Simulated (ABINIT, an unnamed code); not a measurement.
Two runs on SnS (Pnma).

```
Sn S
1.0
    11.20000    0.00000    0.00000
     0.00000    3.98700    0.00000
     0.00000    0.00000    4.33400
Sn S
4 4
Cartesian
  1.3373 0.9968 0.5192
  4.2627 2.9903 2.6862
  6.9373 0.9968 1.6478
  9.8627 2.9903 3.8148
  9.5290 0.9968 2.0773
  7.2710 2.9903 4.2443
  3.9290 0.9968 0.0897
  1.6710 2.9903 2.2567
```

The cell and positions come from the Crystallography Open Database and are kept as given unless a step says otherwise.

The first (ABINIT, G0W0 on PBE, norm-conserving files, 1×4×4 mesh, 184 bands, screening to 114.3 eV, Godby-Needs plasmon pole) moved the gap on the mesh from 1.03 eV to 1.31 eV.

**Question.** What gap does the second give (unnamed code, G0W0 on PBE, PAW, 1×4×4 mesh, 168 bands, screening to 114.29 eV, contour deformation)?

1.21 eV, that is −0.10 eV from the first. These two treatments agree here; that need not hold for other pole counts or grids.

In the G0W0 run levels were corrected at 3 k points alone, so a gap called «on the mesh» is the least over those, and an edge elsewhere would be missed.

A denser mesh or path gives a starting gap of 0.84 eV: the GW mesh misses a band edge, so its gaps are not the fundamental one.

Wall times in the study that this comes from, which may hold more runs than are used here (PBE, SnS, 8 atoms), on shared hosts:

| program | run | k-mesh | cutoff | bands | empty bands | screening cutoff | frequencies | hardware | wall time |
| --- | --- | --- | --- | --- | --- | --- | --- | --- | --- |
| unnamed code | G0W0 | 1×4×4 | 420 eV | – | 128 | 114.3 eV | contour deformation | 8 threads of AMD EPYC 9R45 (Zen 5) | 7.4 s |

Each time is that of one step. Some steps read the files of earlier runs, which need not all be listed here.

[Paths, hosts, dates, memory and timing lines, banners, echoed tables and standing remarks are left out of the program output.]

[Logs are printed without paths, hosts, clocks, repeated set-up lines and the standing remarks that a program may print on its own settings, such as how far it seeks lower states.]

[Runs of the session that timed out or met a known fault of the program may be left out.]

[Hosts, paths, dates, database ids (printed as entryN), source tags and the programs' standing remarks are cut or masked in the printed files.]

[G0W0 gaps are taken among the corrected bands and points alone; a level outside them can change the order at an edge.]

[Where the unnamed code stands beside ABINIT at settings called matched, ABINIT's density can come from a denser mesh and the files from another edition; pairs whose starting gaps differed by over 0.03 eV were left out, so agreement reads better than it is.]
